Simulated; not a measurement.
# Charge state +1 of Ru_Al in Al2O3 (R-3c), part 2 of 2

One charge state (+1) of a substitutional impurity in Al2O3 (R-3c), run in a cell of 80 host atoms with 1 Al taken out and 1 Ru put in.

Plane-wave PAW DFT, PBEsol; relaxation and single points of a defect supercell at fixed charge in a uniform background.

So far: Set-up; Relaxation, PBEsol.

## (3) Single point on the relaxed structure

Level of this step: plane-wave PAW DFT, PBEsol; single point of a charged defect supercell on the structure relaxed with PBEsol; PAW set soft_1.

Defect states can disperse in a cell of this size, so the energy is taken again at a 2×2×2 shifted mesh, on the relaxed structure. This run also reports how far each state near the gap is spread, and the spin density at the nuclei.

The sampling is now a 2×2×2 shifted mesh.

File qp1_M4.point/input.yaml:

```yaml
crystal:
  checkpoint: "../qp1_M4.relax.run"
  host: checkpoint
total_charge: 1
basis:
  ecutwfc: 420
  xc_grid: 2
hamiltonian:
  xc: pbesol
  pseudopotentials: { kind: paw, paw: { folder: soft_1 }, xc_functional: pbe }
kpoints:
  mp_grid: { grid: [2, 2, 2], shift: [0.5, 0.5, 0.5] }
magnetization:
  spin_polarized: true
  initial_magnetization: 4
  spin_locking: { lock_magnetization: hard }
scf:
  occupations: { method: fermi_dirac, width: 0.01 }
  max_iter: 60
output:
  forces: true
  eigenvalues: true
  charged_corrections:
    epsilon: [3.29, 3.29, 3.26]
    static_epsilon: [9.66, 9.66, 11.75]
    defect_position: [0.426023, 0.426023, 0.426023]
  eigenstates: { localisation: true }
  populations: true
  efg: {}
  band_densities: [{ bands: [v1, v1] }, { bands: [c1, c1] }]
  write_density: true
  write_potential: true
  volumetric_format: npy
checkpoint:
  read: "../qp1_M4.relax.run"
  write: "../qp1_M4.point.run"
  compress: false
  write_wavefunctions: false
  write_every: 100000
```

Started as:

```console
dft run input.yaml --threads 4 --pin off --max-ram 15073MiB --backend cpu --events-out ev --progress --plain --runs-dir out
```

Numbers of over 12 decimals in the logs are rounded to 6 here.

The log of the run:

```text
[...]
crystal.checkpoint: the structure is that of <dir>, a `relax` run, at its step 8: its result, under pbesol at a charge of 1 e; 80 atoms read, 1 with a starting moment; crystal.structure_sha256 for this input is
Ru: output.efg is read without spin–orbit coupling, which moves field gradients at and beside such atoms by some per cent and up to a factor of two; PAW files take it under magnetization.noncollinear and magnetization.spin_orbit
[...]
Crystal: 80 atoms, lattice volume = 684.717 Å³
Basis set: ecut = 420 eV, 13355 PW (Γ), exchange–correlation on 144×144×144 points (8 copies of the dense FFT grid, shifted against one another)
Bands: 280, of which v1, the nominal top of the filled ones, is band 198 counted from 1 (197 counted from 0)
Symmetry: 1 space group operations
[...]
k-points: 4 of 8 (time reversal used)
[...]
Stability of the state it starts from, as read at its close in the collinear treatment: not read negative (Ritz values of 1 − χ₀K, real part plus size of imaginary part, from 1.0 to 1.7, by its mixing steps under no symmetry); [...]
Starting moments: Σ|m| = 4 μB on 1 of 80 sites; this step starts from the density that it was given
[...]
iter 1 solved again at ethr=2.40e-7 eV; its pass at ethr=3.10e-3 eV (dr2=9.50e-4 eV) is discarded
[...]
SCF iter   7: F=-49123.953256 eV  HF=-49123.953256 eV  |F-HF|=8.29e-10  |Δ(HF+E_count)|=   4.54e-8  Δρ=8.52e-7 (↑7.63e-7 ↓8.52e-7)  dr2=1.48e-8  dr2_m=5.02e-10  M=4.000 μB ∫|m|=4.046 μB  ethr=2.53e-11  ⟨swp⟩=11.6  Hψ=14509  notcnv=0
SCF 1 converged in 7 iterations: F = -49123.953256 eV  dr2 = 1.48e-8
[...]
SCF converged after 7 iterations
[...]
Magnetization: 4.0000 μB (200.0000 up, 196.0000 down)
Absolute magnetization: 4.0468 μB (∫|ρ↑−ρ↓|, with the PAW one-centre terms)
[...]
Per-site moments (μB) at R_I (Å): [(0.000466915, 0.755987), (2.041001, 0.788321), (0.000112692, 0.765685), [... 77 left out ...]
Free energy (F): -49123.953256 eV
[...]
Internal energy: -49123.953256 eV  (E = F + TS)
E sigma→0 (E₀):  -49123.953256 eV
Fermi energy:    10.202880 (↑ 11.246496, ↓ 8.679757) eV
[...]
--- Forces (eV/Å), atoms counted from 1 ---
  atom   1  Al    -0.00058442    -0.00248880    -0.00445382
  atom   2  Ru    -0.01244190     0.00699648    -0.04142278
  [... 15 atoms left out ...]
  atom  18  O     -0.00314786     0.00002825    -0.00362957
  [... 1 atom left out ...]
  atom  20  O     -0.00325840     0.01130044     0.00202868
  [... 4 atoms left out ...]
  atom  25  O     -0.00045810     0.00081491     0.00106751
  atom  26  O      0.00213577    -0.00201928     0.02398644
  [... 6 atoms left out ...]
  atom  33  Al    -0.00277625     0.00216142     0.00955402
  [... 13 atoms left out ...]
  atom  47  O     -0.01531195    -0.01140666     0.02736665
  [... 1 atom left out ...]
  atom  49  O     -0.00112577    -0.00540230     0.01536192
  [... 13 atoms left out ...]
  atom  63  Al     0.00288445     0.00450833     0.01096632
  [... 17 atoms left out ...]
  max |Σ_I F_I| component: 2.01e-5 eV/Å
--- PAW observables at the nuclei: V_zz in 10²¹ V/m², potentials from the cell's mean, atoms counted from 1 ---
  atom   1  Al V_zz =    +1.464148   η = 0.2508   by run symmetry: allowed
            electrostatic potential = -1231.651116 V   contact ρ = 10081.852446 e/Å³   contact ρ_s (e/Å³): all electrons +0.022957, valence +0.023782
  atom   2  Ru V_zz =   -11.036363   η = 0.2948   by run symmetry: allowed
[...]
atom  18  O  V_zz =    -4.327439   η = 0.9684   by run symmetry: allowed
[...]
atom  20  O  V_zz =    -3.670206   η = 0.5409   by run symmetry: allowed
[...]
atom  25  O  V_zz =    -4.738186   η = 0.7886   by run symmetry: allowed
[...]
atom  26  O  V_zz =    +4.326082   η = 0.8267   by run symmetry: allowed
[...]
atom  33  Al V_zz =    -0.819028   η = 0.6056   by run symmetry: allowed
[...]
atom  47  O  V_zz =    -4.145241   η = 0.3051   by run symmetry: allowed
[...]
atom  49  O  V_zz =    +4.142576   η = 0.8492   by run symmetry: allowed
[...]
atom  63  Al V_zz =    +0.862359   η = 0.3693   by run symmetry: allowed
[...]
F Makov-Payne    = n/a  (the rows are of the electrons' constant alone; dft place-levels tells what screens the charge)
[...]
--- Band table (eV; the first three rows and the last of 8) ---
[...]
[... further k-points left out ...]
--- Löwdin populations: 80 sites ---
  site symbol       q [e]    m [muB]
     0     Al      1.7615     0.0057
     1     Ru     14.4132     2.8168
  [... 15 atoms left out ...]
    17      O      6.7003     0.0836
  [... 1 atom left out ...]
    19      O      6.7452     0.2656
  [... 4 atoms left out ...]
    24      O      6.7023     0.0852
    25      O      6.6539     0.1888
  [... 6 atoms left out ...]
    32     Al      1.7615     0.0020
  [... 13 atoms left out ...]
    46      O      6.7650     0.1727
  [... 1 atom left out ...]
    48      O      6.6552     0.1899
  [... 13 atoms left out ...]
    62     Al      1.7583     0.0012
  [... 17 atoms left out ...]
  spilling = 0.007679 (of n_electrons = 396.000000)
--- Band densities, each state counted as filled ---
  window                                       electrons  max residual (eV)  cut levels
  bands: [v1, v1]                    1.000000 + 1.000000             4.1e-5           0
  bands: [c1, c1]                    1.000000 + 1.000000             4.1e-5           0
```

Run time: 2.1 min. Hardware: 4 threads of Arm Neoverse V2, shared host; peak memory 4.1 GiB; 8 min of CPU time.

Reading the cycles: dr2 is the Hartree energy of the density residual (eV), the measure of convergence; HF is the Harris–Foulkes estimate of the energy, which meets the free energy F at convergence.

Under PBEsol at a 2×2×2 shifted mesh the largest force component on this structure is 0.04 eV/Å.

From eigenstates.tsv, first k-point; energies on the run's zero. The participation number counts the atoms that a state is spread over, of 80; bands count from 0.

| spin | band | energy (eV) | occupation | participation | largest share on | share |
| --- | --- | --- | --- | --- | --- | --- |
| down | 190 | 7.547 | 1.00 | 40.0 | O76 | 0.06 |
| down | 191 | 7.567 | 1.00 | 42.6 | O27 | 0.05 |
| down | 192 | 7.589 | 1.00 | 32.0 | O35 | 0.07 |
| down | 193 | 7.658 | 1.00 | 28.2 | O47 | 0.11 |
| down | 194 | 7.742 | 1.00 | 47.8 | O59 | 0.03 |
| down | 195 | 7.804 | 1.00 | 33.7 | O47 | 0.08 |
| down | 196 | 9.567 | 0.00 | 2.3 | Ru2 | 0.65 |
| down | 197 | 9.621 | 0.00 | 2.2 | Ru2 | 0.66 |
| down | 198 | 9.746 | 0.00 | 2.3 | Ru2 | 0.66 |
| down | 199 | 12.365 | 0.00 | 2.7 | Ru2 | 0.58 |
| down | 200 | 12.646 | 0.00 | 2.9 | Ru2 | 0.56 |
| up | 194 | 7.714 | 1.00 | 46.2 | O39 | 0.04 |
| up | 195 | 7.751 | 1.00 | 47.2 | O48 | 0.03 |
| up | 196 | 7.988 | 1.00 | 5.9 | Ru2 | 0.38 |
| up | 197 | 8.027 | 1.00 | 5.4 | Ru2 | 0.40 |
| up | 198 | 8.098 | 1.00 | 4.2 | Ru2 | 0.46 |
| up | 199 | 10.839 | 1.00 | 3.4 | Ru2 | 0.49 |
| up | 200 | 11.672 | 0.00 | 3.3 | Ru2 | 0.51 |
| up | 201 | 14.164 | 0.00 | 78.9 | O18 | 0.02 |
| up | 202 | 15.636 | 0.00 | 77.5 | O18 | 0.02 |
| up | 203 | 16.691 | 0.00 | 73.8 | O26 | 0.02 |
| up | 204 | 16.781 | 0.00 | 71.9 | O58 | 0.02 |

Under PBEsol at the first k-point of a 2×2×2 shifted mesh, the highest filled state is spin up, spread over 3 of 80 atoms, and the lowest empty one, 1.27 eV below it, is spin down, spread over 2 of 80 atoms.

Löwdin populations of the atoms near the centre, and their excess over far atoms of the same element, which can also hold differences between inequivalent host sites (the log counts sites from 0):

| atom | distance from the centre (Å) | electrons | excess |
| --- | --- | --- | --- |
| Ru2 | 0.05 | 14.413 | - |
| O26 | 1.92 | 6.654 | -0.116 |
| O49 | 1.94 | 6.655 | -0.115 |
| O25 | 2.00 | 6.702 | -0.068 |
| O18 | 2.01 | 6.700 | -0.070 |
| O20 | 2.07 | 6.745 | -0.025 |
| O47 | 2.18 | 6.765 | -0.005 |
| Al1 | 2.72 | 1.761 | 0.025 |

The largest moments in the atoms' spheres: Ru2 2.04, O20 0.21, O49 0.15, O26 0.15, O47 0.14, O25 0.07 μB.

Contact couplings A = (2/3) μ0 ge μB gN μN ρs / (2S h), for each element's most abundant magnetic isotope:

```
atom  isotope  distance from the centre (Å)  contact spin density (e/Å³)  A (MHz)
 Ru2    101Ru                          0.05                        -5.34     45.6
 O20      17O                          2.07                         1.04    -23.4
 O47      17O                          2.18                        0.926    -20.8
 O25      17O                          2.00                        0.285     -6.4
 O18      17O                          2.01                        0.249     -5.6
 O49      17O                          1.94                        0.247     -5.6
 O26      17O                          1.92                        0.247     -5.5
Al53     27Al                          2.88                       0.0963      4.2
Al41     27Al                          3.30                       0.0871      3.8
Al21     27Al                          3.28                       0.0804      3.5
```

Spin density in the ac plane at fractional y = 0.426, through the centre, with atoms of Ru and O and Al within 0.45 Å of it.

Values in e/Å³, 13 rows by 16 columns, each cell a mean:
```
0.0 0.0 0.0 0.0 0.0 0.0 0.0 0.0 0.0 0.0 0.0 0.0 0.0 0.0 0.0 0.0
0.0 0.0 0.0 0.0 0.0 0.0 0.0 0.0 0.0 0.0 0.0 0.0 0.0 0.0 0.0 0.0
0.0 0.0 0.0 0.0 0.0 0.0 0.0 0.0 0.0 0.0 0.0 0.0 0.0 0.0 0.0 0.0
0.0 0.0 0.0 0.0 0.0 0.0 0.0 0.0 0.0 0.0 0.0 0.0 0.0 0.0 0.0 0.0
0.0 0.0 0.0 0.0 0.1 0.1 0.0 0.0 0.0 0.0 0.0 0.0 0.0 0.0 0.0 0.0
0.0 0.0 0.0 0.0 0.0 0.1 0.1 0.0 0.0 0.0 0.0 0.0 0.0 0.0 0.0 0.0
0.0 0.0 0.0 0.0 0.0 0.5 1.1 0.5 0.1 0.0 0.0 0.0 0.0 0.0 0.0 0.0
0.0 0.0 0.0 0.0 0.0 0.2 1.1 1.2 0.4 0.0 0.0 0.0 0.0 0.0 0.0 0.0
0.0 0.0 0.0 0.0 0.0 0.0 0.2 0.5 0.4 0.1 0.0 0.0 0.0 0.0 0.0 0.0
0.0 0.0 0.0 0.0 0.0 0.0 0.0 0.0 0.0 0.0 0.0 0.0 0.0 0.0 0.0 0.0
0.0 0.0 0.0 0.0 0.0 0.0 0.0 0.0 0.1 0.0 0.0 0.0 0.0 0.0 0.0 0.0
0.0 0.0 0.0 0.0 0.0 0.0 0.0 0.0 0.0 0.0 0.0 0.0 0.0 0.0 0.0 0.0
0.0 0.0 0.0 0.0 0.0 0.0 0.0 0.0 0.0 0.0 0.0 0.0 0.0 0.0 0.0 0.0
```
Columns run along a (10.3 Å), rows up along c (10.3 Å). Atoms in or near the plane, at fractional coordinates: Ru at (0.43, 0.43), O at (0.03, 0.22), O at (0.28, 0.12), Al at (0.43, 0.93), O at (0.03, 0.72), O at (0.26, 0.65), Al at (0.93, 0.43), O at (0.53, 0.20), O at (0.78, 0.13), Al at (0.93, 0.93), O at (0.53, 0.72), O at (0.78, 0.62).

Electrostatic potential energy in the ac plane at fractional y = 0.426, through the centre, with atoms of Ru and O and Al within 0.45 Å of it. With pseudopotentials it is smooth inside the atoms' cores, unlike the true potential.

Values in eV, 13 rows by 16 columns, each cell a mean:
```
  6  13  13  11   9  -1   7   2   6  13  13  11   9  -2   8   2
 -2  11  12   7   5   6   0   3  -2  11  12   7   5   6   0   2
  5  11  12   6  -3   2   9   3   5  11  12   6  -4   2   9   3
-16   8  12   0  -9   3   9  -9 -16   8  12   9  -3   2   9  -8
 -3   3  10   6 -19  -5  12  11  -5   3   9   8 -20 -12  11  12
 14  12  11  11   8   3   6  12  13  12  10  11   6  -4   8  13
 11  14  13  12   8 -16 -25 -13   9  13  13  12   9  -3   1   1
  0  12  13  10   8  -4 -25 -26 -12  10  12  10   8   2   5   8
  0  10  11   6   1   6   0 -14 -10   8  11   6   0   5   4  -2
 -2  11  12   9  -1   0   9   2   5  11  12   9  -1  -2   8  -3
-20   1  11   7 -16  -1  10  -4 -21   3  11   6 -16  -1  10   2
 11   9   9  10  -7 -13  11  13   5   5   9  10  -7 -13  11  13
 13  13  12  11   9   1   1   8  13  13  12  11   9   1   1   8
```
Columns run along a (10.3 Å; values clipped at the 3rd and 97th percentile), rows up along c (10.3 Å). Atoms in or near the plane, at fractional coordinates: Ru at (0.43, 0.43), O at (0.03, 0.22), O at (0.28, 0.12), Al at (0.43, 0.93), O at (0.03, 0.72), O at (0.26, 0.65), Al at (0.93, 0.43), O at (0.53, 0.20), O at (0.78, 0.13), Al at (0.93, 0.93), O at (0.53, 0.72), O at (0.78, 0.62).

Valence density in the ac plane at fractional y = 0.426, through the centre, with atoms of Ru and O and Al within 0.45 Å of it. It is the smooth field of the valence electrons, not physical close to the nuclei.

Ten steps, logarithmic in the rise over the least value, from '0' (0 e/Å³) to '9' (11 e/Å³), each cell a mean:
```
11001233211000110001232210001
11111234321000111111344321000
11111134432100011111234432100
11111112332221111111123322221
21101122222233321000112222233
53111233211245542101222212345
76411356532236775211345421246
77531357753124676421357642135
45431246764211355421257764112
12221113454210122221125664210
00011111234321000111112344210
00001111246764100001111122211
11001233247998521001232210001
11111234336999742111344321000
11111134434689853111234322100
11111112332357653111123322221
31100111222223432100112222233
53100122211234432101222212345
76411245432245764211345421246
77531246753225776311357642135
45431136775212566421257764112
12221123565311234321125664200
00011111344320001111112344210
00001111122211000001111122211
```
Columns run along a (10.3 Å), rows up along c (10.3 Å). Atoms in or near the plane, at fractional coordinates: Ru at (0.43, 0.43), O at (0.03, 0.22), O at (0.28, 0.12), Al at (0.43, 0.93), O at (0.03, 0.72), O at (0.26, 0.65), Al at (0.93, 0.43), O at (0.53, 0.20), O at (0.78, 0.13), Al at (0.93, 0.93), O at (0.53, 0.72), O at (0.78, 0.62).

From the caveats of place-levels on the PBEsol run of this state at a 2×2×2 shifted mesh, each cut to its opening words:

- charge +1 (4 μB): its displacements don't fall off away from the defect: farther atoms stand 0.01 Å off the host's places
- charge +1 (4 μB): its moments are held at its close (magnetization.spin_locking), by a field of 0.636 eV a Bohr magneton, and its energy and levels are of the state that this [...]

## (4) Summary of results

| Property | Result |
| --- | --- |
| charge | +1 |
| total moment | 4.00 μB, locked in the input |
| energy over the lowest state of this charge, uncorrected | 2.05 eV |
| energy gained in the first finished relaxation of this state as set up | 3.46 eV, from the randomly displaced start |
| largest displacement from the ideal sites | 0.22 Å |
| neighbours of Ru2 | O 1.91, O 1.91, O 2.03, O 2.04, O 2.05, O 2.21 Å |
| correction by place-levels, image charge and alignment (PBEsol) | 0.52 eV |
| move of Ru2 off its site | 0.05 Å |
| highest filled state at the first k-point | spin up, spread over 3 of 80 atoms |
| lowest empty state at the first k-point | 1.27 eV below it, spin down, spread over 2 of 80 atoms |
| largest moment in an atom's sphere | 2.04 μB on Ru2 |
| largest contact hyperfine coupling | 46 MHz (101Ru, Ru2) |

At charge +1 the cell relaxes by 3.46 eV from its start (a figure that depends in part on that start) in its first finished relaxation; after the last one (PBEsol) atoms stand up to 0.22 Å from the ideal sites; at the first k-point the highest filled state is spread over 3 of 80 atoms and the lowest empty one lies 1.27 eV below it. place-levels (PBEsol) holds charge +1 at 2 μB (lowest), 0 μB (0.47 eV over the lowest) and 4 μB (2.06 eV over the lowest), and puts (+2/+1) at 0.82 eV and (+1/0) at 1.93 eV above the valence top, with a gap of 6.04 eV. Another run of this charge, with another spin or start, lies 2.05 eV lower under PBEsol at a 2×2×2 shifted mesh, so this is not the ground state. The energy fell by 3.457 eV from the randomly displaced start; against the sites as typed, O20 ends farthest off, by 0.22 Å, once the mean shift is taken out. Keep in mind: PBEsol makes the gap too small and tends to spread out bound carriers; spin–orbit coupling, which can matter with heavy atoms, is left out.

[Logs are printed without paths, hosts, clocks, repeated set-up lines and the standing remarks that a program may print on its own settings, such as how far it seeks lower states.]

[Hosts, paths, dates, database ids (printed as entryN), source tags and the programs' standing remarks are cut or masked in the printed files.]

[A defect's name tells the site on which it was built; relaxed atoms can leave that site.]

[For some hosts the program warned that the k-mesh of the response run may be too coarse for force constants and the static dielectric constant; such warnings are not shown here.]
